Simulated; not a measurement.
# Optical response of a layer of CdH2S2 (model structure), part 2 of 2

Wanted: the polarisability per area and the absorbance of a CdH2S2 (model structure) sheet. The structure is a model built here, which may or may not match a known phase.

DFT, PBE, plane-wave PAW, default files, scalar-relativistic, independent-particle optical response without local fields.

So far: Starting point; Relaxation.

## Step 3: Ground state and bands

First the ground state: is it a metal or has it a gap?

This step: DFT, PBE, plane-wave PAW, default files, scalar-relativistic, ground state.

The cell differs from the one that the last finished run ended in (c 33.872 → 20.210 Å).

Input file input.yaml:

```yaml
crystal:
  lattice:
    - [4.2121167649, 0.0, 0.0]
    - [-2.1060583825, 3.6478001221, 0.0]
    - [0.0, 0.0, 20.21]
  atoms:
    - { symbol: Cd, position: [0.3333333333, 0.6666666667, 0.5] }
    - { symbol: S, position: [0.0, 0.0, 0.5620511503] }
    - { symbol: S, position: [0.6666666667, 0.3333333333, 0.4379488497] }
    - { symbol: H, position: [0.0, 0.0, 0.6290105767] }
    - { symbol: H, position: [0.6666666667, 0.3333333333, 0.3709894233] }
kpoints:
  mp_grid: { grid: [7, 7, 1] }
  band_path:
    path:
      - [0.0, 0.0, 0.0]
      - [0.5, 0.0, 0.0]
      - [0.33333333, 0.33333333, 0.0]
      - [0.0, 0.0, 0.0]
    npoints: 20
scf:
  occupations: { method: fermi_dirac, width: 0.05 }
  n_extra_bands: 9
hamiltonian:
  xc: pbe
  pseudopotentials: { kind: paw }
output:
  forces: true
  stress: true
  populations: true
  write_bands: true
```

Command:

```bash
dft run input.yaml --threads 4 --pin off --max-ram 8192MiB --backend cpu --events-out ev --progress --plain --runs-dir out
```

Numbers of over 12 decimals in the logs are rounded to 6 here.

The log of the run:

```text
[...]
Crystal: 5 atoms, lattice volume = 310.526 Å³
Basis set: ecut = 420 eV, 6013 PW (Γ), exchange–correlation on 60×60×288 points (8 copies of the dense FFT grid, shifted against one another)
Bands: 26, of which v1, the nominal top of the filled ones, is band 17 counted from 1 (16 counted from 0)
Symmetry: 12 space group operations
[...]
k-points: 8 of 49
[...]
SCF iter   1: F=—  HF=-10091.614094 eV  |F-HF|=—  |Δ(HF+E_count)|=         —  Δρ=1.07e-3  dr2=1.55e-2  ethr=1.77e-3  ⟨swp⟩=8.6  Hψ=1275  notcnv=0  defer=2
[...]
SCF iter   7: F=-10091.614510 eV  HF=-10091.614510 eV  |F-HF|=1.10e-8  |Δ(HF+E_count)|=   8.11e-8  Δρ=2.55e-6  dr2=3.74e-8  ethr=2.94e-10  ⟨swp⟩=12.9  Hψ=1151  notcnv=0
SCF 1 converged in 7 iterations: F = -10091.614510 eV  dr2 = 3.74e-8
[...]
NSCF: frozen V_eff on 61 k-points
SCF converged after 7 iterations
Free energy (F): -10091.614510 eV
[...]
Internal energy: -10091.614510 eV  (E = F + TS)
E sigma→0 (E₀):  -10091.614510 eV
Fermi energy:    -1.064938 eV
[...]
--- Forces (eV/Å), atoms counted from 1 ---
  atom   1  Cd     0.00000000     0.00000000     0.00000000
  atom   2  S     -0.00000000    -0.00000000    -0.00326154
  atom   3  S      0.00000000     0.00000000     0.00326154
  atom   4  H      0.00000000     0.00000000     0.00560229
  atom   5  H      0.00000000     0.00000000    -0.00560229
  max |Σ_I F_I| component: 1.85e-17 eV/Å
--- Stress (GPa, compression-positive) ---
        0.009836       0.000000       0.000000
        0.000000       0.009836       0.000000
        0.000000       0.000000       0.010647
  P = ⅓ Tr σ = 0.0101 GPa (0.101 kbar)
--- Band table (eV; the first three rows and the last of 8) ---
  k-point 0: bands = [... 13 lower, -2.8655, -2.8655, -2.5328, -2.5328, 0.0235, 1.3986, 1.8345, 2.1743, ... 5 higher]
  k-point 1: bands = [... 13 lower, -3.6695, -3.2015, -2.8373, -2.3865, 0.6335, 1.9513, 1.9828, 2.2430, ... 5 higher]
  k-point 2: bands = [... 13 lower, -4.7051, -3.6945, -3.5504, -2.2937, 1.3441, 1.9863, 2.3960, 3.1844, ... 5 higher]
  k-point 7: bands = [... 13 lower, -5.8940, -3.9889, -3.3527, -3.3234, 1.9560, 2.8227, 2.8945, 4.4141, ... 5 higher]
--- Löwdin populations: 5 sites ---
  site symbol       q [e]
     0     Cd     18.7189
     1      S      6.6313
     2      S      6.6313
     3      H      0.8499
     4      H      0.8499
  spilling = 0.009374 (of n_electrons = 34.000000)
```

Wall time 3.3 s (4 threads of Intel Xeon Platinum 8488C (Sapphire Rapids), shared host); peak memory 0.77 GiB.

The column dr2 measures how far the density is from self-consistency, as an energy; F and HF (Harris–Foulkes) agree once it is small.

This step gave:

| Quantity | Value |
| --- | --- |
| free energy | -10091.6145 eV |
| Fermi energy | -1.065 eV |
| gap by band count | 2.294 eV |
| electrons | 34 |
| symmetry operations | 12 |
| gap on the k-mesh | 2.294 eV |
| gap on the path | 2.292 eV |
| least direct gap on the path | 2.556 eV |

There is a gap, 2.29 eV on the path, so no carriers' term is needed. The cell is left with forces up to 0.01 eV/Å after its relaxation.

Electronic bands along the path, in eV, zero at the Fermi level; v1 is the highest filled band, c1 the lowest empty one:

```
  point     v4     v3     v2     v1    c1    c2    c3    c4
      Γ  -1.80  -1.80  -1.47  -1.47  1.09  2.46  2.90  3.24
halfway  -3.43  -2.51  -2.31  -1.24  2.32  3.04  3.34  3.98
      M  -3.90  -3.15  -3.00  -1.20  2.26  3.39  4.04  5.22
halfway  -4.46  -2.99  -2.74  -1.68  2.70  3.68  4.06  5.46
      K  -4.98  -2.67  -2.44  -2.44  3.11  3.98  3.98  5.70
halfway  -3.70  -3.00  -1.75  -1.74  2.56  3.30  3.42  4.17
      Γ  -1.80  -1.80  -1.47  -1.47  1.09  2.46  2.90  3.24
```

## Step 4: Spectrum

The spectrum is a sum over vertical transitions between filled and empty bands at the fixed density, so many empty bands are needed.

This step: DFT, PBE, plane-wave PAW, default files, scalar-relativistic, independent-particle optical response without local fields.

input.yaml, the sections that differ from step 3:

```yaml
kpoints:
  mp_grid: { grid: [7, 7, 1] }
scf:
  occupations: { method: fixed }
output:
  optics:
    e_range: [0, 12]
    de: 0.05
    sigma: 0.05
    nscf_kmesh: { grid: [12, 12, 1] }
    bands: { spectra_wanted_up_to: 12 }
# crystal, hamiltonian: as in step 3
```

The log of the run:

```text
[...]
Crystal: 5 atoms, lattice volume = 310.526 Å³
Basis set: ecut = 420 eV, 6013 PW (Γ)
Bands: 22, of which v1, the nominal top of the filled ones, is band 17 counted from 1 (16 counted from 0)
Symmetry: 12 space group operations
[...]
k-points: 8 of 49
[...]
SCF iter   1: F=—  HF=-10091.614851 eV  |F-HF|=—  |Δ(HF+E_count)|=         —  Δρ=1.02e-3  dr2=1.53e-2  ethr=1.77e-3  ⟨swp⟩=5.1  Hψ=797  notcnv=0  defer=16
[...]
SCF iter  10: F=-10091.614580 eV  HF=-10091.614580 eV  |F-HF|=3.64e-12  |Δ(HF+E_count)|=  1.95e-10  Δρ=2.34e-8  dr2=1.38e-12  ethr=1.00e-12  ⟨swp⟩=11.6  Hψ=846  notcnv=0
SCF 1 converged in 10 iterations: F = -10091.614580 eV  dr2 = 1.38e-12
[...]
output.optics: what the bands over the 58 summed would add to eps1, eps2 and the energy-loss function is held between a lower and an upper bound (8 Lanczos steps). eps1, eps2 and their loss function (loss_summed_bands) are given on every row as the summed bands alone make them. Along an axis, on a row where the two bounds hold the loss function to about 1 % of the greater of itself and 0.5 % of |1/eps|, its cell (loss_completed) is given, with the completed eps1 and eps2 that it is formed of (a cell that is left empty reads nan in the table and null in the record). The two bounds hold it so along every axis on all 241 rows up to 12.000 eV. [rest of the remark cut]
SCF converged after 10 iterations
Free energy (F): -10091.614580 eV
[...]
Internal energy: -10091.614580 eV  (E = F + TS)
E sigma→0 (E₀):  -10091.614580 eV
Fermi energy:    -2.270535 eV
[...]
--- Band table (eV; the first three rows and the last of 8) ---
  k-point 0: bands = [... 13 lower, -2.8657, -2.8657, -2.5330, -2.5330, 0.0234, 1.3984, 1.8349, 2.1707, ... 1 higher]
  k-point 1: bands = [... 13 lower, -3.6697, -3.2017, -2.8375, -2.3867, 0.6334, 1.9512, 1.9831, 2.2417, ... 1 higher]
  k-point 2: bands = [... 13 lower, -4.7053, -3.6947, -3.5506, -2.2939, 1.3440, 1.9864, 2.3963, 3.1825, ... 1 higher]
  k-point 7: bands = [... 13 lower, -5.8942, -3.9891, -3.3528, -3.3236, 1.9559, 2.8229, 2.8947, 4.4136, ... 1 higher]
```

The job ended after 20 s (4 threads; peak memory 1.3 GiB).

Read-outs, printed or worked out from the files:

```
static polarisability along x                         : 1.934 Å
onset (0.5 % absorbance, or the direct gap if higher) : 2.641 eV
strongest absorbance peak                             : 5.249 eV
peak absorbance                                       : 20.38 %
least direct gap on the mesh                          : 2.556 eV
bands summed                                          : 58
spectra valid up to                                   : 16.48 eV
program's estimate of the k-sum error in Im epsilon   : 0.05 %
electrons in the f-sum                                : 15.12
```

The absorbance of the free sheet, E ∥ x or y has structure finer than the step of the table below, so its rows give means over 0.5 eV, whole bins alone (the curve runs from 0 to 12 eV). Peaks (eV: height): 5.25: 20.4, 6.45: 11.2, 7.00: 11.9, 9.55: 9.54, 11.80: 8.97.

Absorbance of the free sheet, E ∥ x or y against photon energy; means over each step:

```
photon energy (eV)  absorbance of the free sheet, E ∥ x or y (%)
               2.0                                             0
               2.5                                         0.202
               3.0                                          2.14
               3.5                                          2.33
               4.0                                          3.69
               4.5                                          7.85
               5.0                                          10.1
               5.5                                          10.4
               6.0                                          5.55
               6.5                                          8.04
               7.0                                          10.0
               7.5                                          7.75
               8.0                                          8.38
               8.5                                          8.07
               9.0                                          8.05
               9.5                                          6.78
              10.0                                          6.20
              10.5                                          5.66
              11.0                                          4.71
              11.5                                          7.03
```

The Im polarisability per area, E ∥ x or y has structure finer than the step of the table below, so its rows give means over 0.5 eV, whole bins alone (the curve runs from 0 to 12 eV). Peaks (eV: height): 5.25: 7.78, 6.45: 3.08, 6.95: 3.06.

Table of Im polarisability per area, E ∥ x or y by photon energy; means over each step:

```
photon energy (eV)  Im polarisability per area, E ∥ x or y (Å)
               2.0                                           0
               2.5                                       0.120
               3.0                                        1.14
               3.5                                        1.08
               4.0                                        1.50
               4.5                                        2.99
               5.0                                        3.58
               5.5                                        3.42
               6.0                                        1.55
               6.5                                        2.13
               7.0                                        2.52
               7.5                                        1.76
               8.0                                        1.80
               8.5                                        1.63
               9.0                                        1.53
               9.5                                        1.21
              10.0                                        1.04
              10.5                                       0.901
              11.0                                       0.706
              11.5                                        1.03
```

Table of Re polarisability per area, E ∥ x or y by photon energy:

```
photon energy (eV)  Re polarisability per area, E ∥ x or y (Å)
               0.0                                        1.93
               0.5                                        1.95
               1.0                                        2.01
               1.5                                        2.12
               2.0                                        2.32
               2.5                                        2.84
               3.0                                        2.94
               3.5                                        2.52
               4.0                                        3.26
               4.5                                        2.54
               5.0                                        2.81
               5.5                                      -0.807
               6.0                                      -0.433
               6.5                                       0.169
               7.0                                      -0.310
               7.5                                      -0.329
               8.0                                      -0.109
               8.5                                      -0.557
               9.0                                      -0.321
               9.5                                      -0.200
              10.0                                      -0.424
              10.5                                      -0.454
              11.0                                      -0.261
              11.5                                     -0.0592
              12.0                                      -0.527
```

## Step 5: Static response with local fields

A static field by perturbation theory: the induced potential is included, and the Born charges come with it.

This step: DFT, PBE, plane-wave PAW, default files, scalar-relativistic, static field response by perturbation theory with local fields.

input.yaml, the sections that differ from step 4:

```yaml
crystal:
  lattice:
    - [4.2121167649, 0.0, 0.0]
    - [-2.1060583825, 3.6478001221, 0.0]
    - [0.0, 0.0, 20.21]
  atoms:
    - { symbol: Cd, position: [0.3333333333, 0.6666666667, 0.5] }
    - { symbol: S, position: [0.0, 0.0, 0.5620511503] }
    - { symbol: S, position: [0.6666666667, 0.3333333333, 0.4379488497] }
    - { symbol: H, position: [0.0, 0.0, 0.6290105767] }
    - { symbol: H, position: [0.6666666667, 0.3333333333, 0.3709894233] }
  periodic: [true, true, false]
dielectric: {}
# kpoints, scf, hamiltonian: as in step 4
# output: removed
```

The log of the run:

```text
[...]
Warning: crystal.symmetry: narrowed to the stabiliser of the run's FFT grids — unitary ops 12 → 6. A dielectric: run reduces its k-points by its symmetry operations and, unless it solves one direction alone, fills in the field directions that it does not solve by them, which is exact only for operations that map its FFT grids onto themselves: under any other, a row that it fills in would bear another direction's share of the grids' error, or an atom's Born charges a like atom's. Excluded: 6 operations. The run can therefore solve more perturbations, solve them on more k-points, or both, and cost more. [rest of the remark cut]
[...]
Crystal: 5 atoms, lattice volume = 525.931 Å³
Basis set: ecut = 420 eV, 10189 PW (Γ), exchange–correlation on 60×60×480 points (8 copies of the dense FFT grid, shifted against one another)
Bands: 22, of which v1, the nominal top of the filled ones, is band 17 counted from 1 (16 counted from 0)
Symmetry: 12 space group operations
k-points: 16 of 49 (irreducible under 2 space group operations, time reversal used)
[...]
SCF iter   1: F=—  HF=-10091.614360 eV  |F-HF|=—  |Δ(HF+E_count)|=         —  Δρ=8.13e-4  dr2=1.51e-2  ethr=1.77e-3  ⟨swp⟩=6.6  Hψ=1760  notcnv=0  defer=43
[...]
SCF iter  10: F=-10091.614503 eV  HF=-10091.614503 eV  |F-HF|=3.64e-11  |Δ(HF+E_count)|=   1.62e-9  Δρ=3.05e-8  dr2=4.67e-12  ethr=1.00e-12  ⟨swp⟩=18.8  Hψ=2144  notcnv=0
SCF 1 converged in 10 iterations: F = -10091.614503 eV  dr2 = 4.67e-12
[...]
DFPT response loops at Γ: preconditioner auto → none (the input reference at scf.mixing.eps_inf says where Resta's filter doesn't serve); β = 0.50; Broyden in place of MSR1
── the response to a field inside a basis, on 8×8×1 k-points: an SCF that follows is theirs, and a resumed run solves both again ──
Bands: 18, of which v1, the nominal top of the filled ones, is band 17 counted from 1 (16 counted from 0)
k-points: 20 of 64 (irreducible under 2 space group operations, time reversal used)
[...]
Eigensolver: Dense (20 Hₖ)
SCF iter   1: F=—  HF=-10091.608010 eV  |F-HF|=—  |Δ(HF+E_count)|=         —  Δρ=8.22e-5  dr2=6.83e-6  ethr=1.00e-1
[...]
SCF iter   4: F=-10091.608018 eV  HF=-10091.608018 eV  |F-HF|=1.62e-9  |Δ(HF+E_count)|=   6.44e-8  Δρ=9.92e-7  dr2=3.23e-9  ethr=6.33e-10
SCF 1 converged in 4 iterations: F = -10091.608018 eV  dr2 = 3.23e-9
[...]
SCF converged after 10 iterations
Free energy (F): -10091.614503 eV
[...]
Internal energy: -10091.614503 eV  (E = F + TS)
E sigma→0 (E₀):  -10091.614503 eV
Fermi energy:    -4.828232 eV
[...]
--- Band table (eV; the first three rows and the last of 16) ---
  k-point 0: bands = [... 13 lower, -5.4234, -5.4234, -5.0907, -5.0907, -2.5343, -1.1594 (-1.1594°), -0.7337 (-0.7337°), -0.3610, ... 1 higher]
  k-point 1: bands = [... 13 lower, -6.2274, -5.7594, -5.3952, -4.9444, -1.9244, -0.6087 (-0.6088°), -0.5804 (-0.5805°), -0.3049, ... 1 higher]
  k-point 2: bands = [... 13 lower, -7.2630, -6.2524, -6.1083, -4.8516, -1.2137, -0.5712 (-0.5712°), -0.1643 (-0.1643°), 0.6337, ... 1 higher]
  k-point 15: bands = [... 13 lower, -7.7871, -6.7533, -5.9527, -5.2012, -0.9560, -0.1786 (-0.1786°), 0.1359 (0.1359°), 1.2014, ... 1 higher]
  ° read free of the cell's end (the report's vacuum.weakly_bound_levels)
--- Dielectric response (ions clamped): 3 representative field directions + reference, inside a basis on a mesh of 64 k-points (Σ response iterations 15) ---
  ε∞ (high-frequency dielectric tensor):
        1.667044    -0.000000    -0.000000
       -0.000000     1.667044     0.000000
       -0.000000     0.000000     1.133592
  α∞ (the layer's polarisability for a field applied outside it; Å, Gaussian; ε∞ is over the cell's 34.229 Å):
        1.816943    -0.000000    -0.000000
       -0.000000     1.816943     0.000000
       -0.000000     0.000000     0.363887
  Born effective charges Z* (e; rows j = field, columns β = displacement):
    site 0:
         2.79309   -0.00000    0.00000
        -0.00000    2.79309   -0.00000
         0.00000   -0.00000    0.42251
    site 1:
        -1.26309    0.00000   -0.00000
         0.00000   -1.26309   -0.00000
        -0.00000    0.00000   -0.20184
    site 2:
        -1.26309    0.00000   -0.00000
         0.00000   -1.26309   -0.00000
        -0.00000    0.00000   -0.20184
    site 3:
        -0.13345    0.00000   -0.00000
         0.00000   -0.13345    0.00000
        -0.00000    0.00000   -0.00941
    site 4:
        -0.13345    0.00000   -0.00000
         0.00000   -0.13345    0.00000
        -0.00000    0.00000   -0.00941
  Z* charge neutrality: 3.103e-3 e pre-enforcement
  solved inside a basis spanned on kpoints, on 8×8×1 k-points, its susceptibility summed on 12×12×1: ε∞ is read to err by 3.1e-3, Z* by 2.2e-2 e (field_mesh: kpoints solves on kpoints); Z* is corrected for what the basis lacks
```

Run time: 41 s. Hardware: 4 threads; peak memory 1.6 GiB; 2.4 min of CPU time.

This step gave:

* static polarisability along x: 1.817 Å

Polarisability per area with local fields (Å):

```
1.82 0.00 0.00
0.00 1.82 0.00
0.00 0.00 0.36
```

Diagonal elements. Born, by row:

```
atom  Z*xx (e)  Z*yy (e)  Z*zz (e)
 Cd1     2.793     2.793     0.423
  S2    -1.263    -1.263    -0.202
  S3    -1.263    -1.263    -0.202
  H4    -0.133    -0.133    -0.009
  H5    -0.133    -0.133    -0.009
```

The principal values of the polarisability per area with local fields are 0.36, 1.82 and 1.82 Å.

## Step 6: Summary of results

```json
{
  "gap on the path": "2.29 eV",
  "least direct gap on the path": "2.56 eV",
  "static polarisability along x": "1.93 Å",
  "onset (0.5 % absorbance, or the direct gap if higher)": "2.64 eV",
  "strongest absorbance peak": "5.25 eV",
  "peak absorbance": "20.4 %",
  "static polarisability along x (static response with local fields)": "1.82 Å"
}
```

In words: At this level (PBE, independent particles) the CdH2S2 sheet has a static in-plane polarisability of 1.93 Å (1.82 Å with local fields) and absorbs 0.0 % of green light at normal incidence. The gap is indirect (2.29 eV), so absorption without phonons can begin only at the direct gap of 2.56 eV. In the base run the highest peak of the absorbance is 20.4 % of normally incident light, at 5.25 eV (E ∥ x, up to 12 eV). With local fields and the functional's kernel the static response is 1.82 against 1.93 for independent particles (-6 %). In the base spectrum excitons and phonon-assisted transitions are missing, and so are local fields; PBE gaps are as a rule too small, which pulls the onset down and the polarisability up. In the base run ε includes the program's bounded estimate of what the bands above those summed add. In the base run the cell is 20.2 Å high, and the in-plane polarisability is (ε − 1) times that height over 4π; a run in another cell uses its own height.

[Logs are printed without paths, hosts, clocks, repeated set-up lines and the standing remarks that a program may print on its own settings, such as how far it seeks lower states.]

[Hosts, paths, dates, database ids (printed as entryN), source tags and the programs' standing remarks are cut or masked in the printed files.]
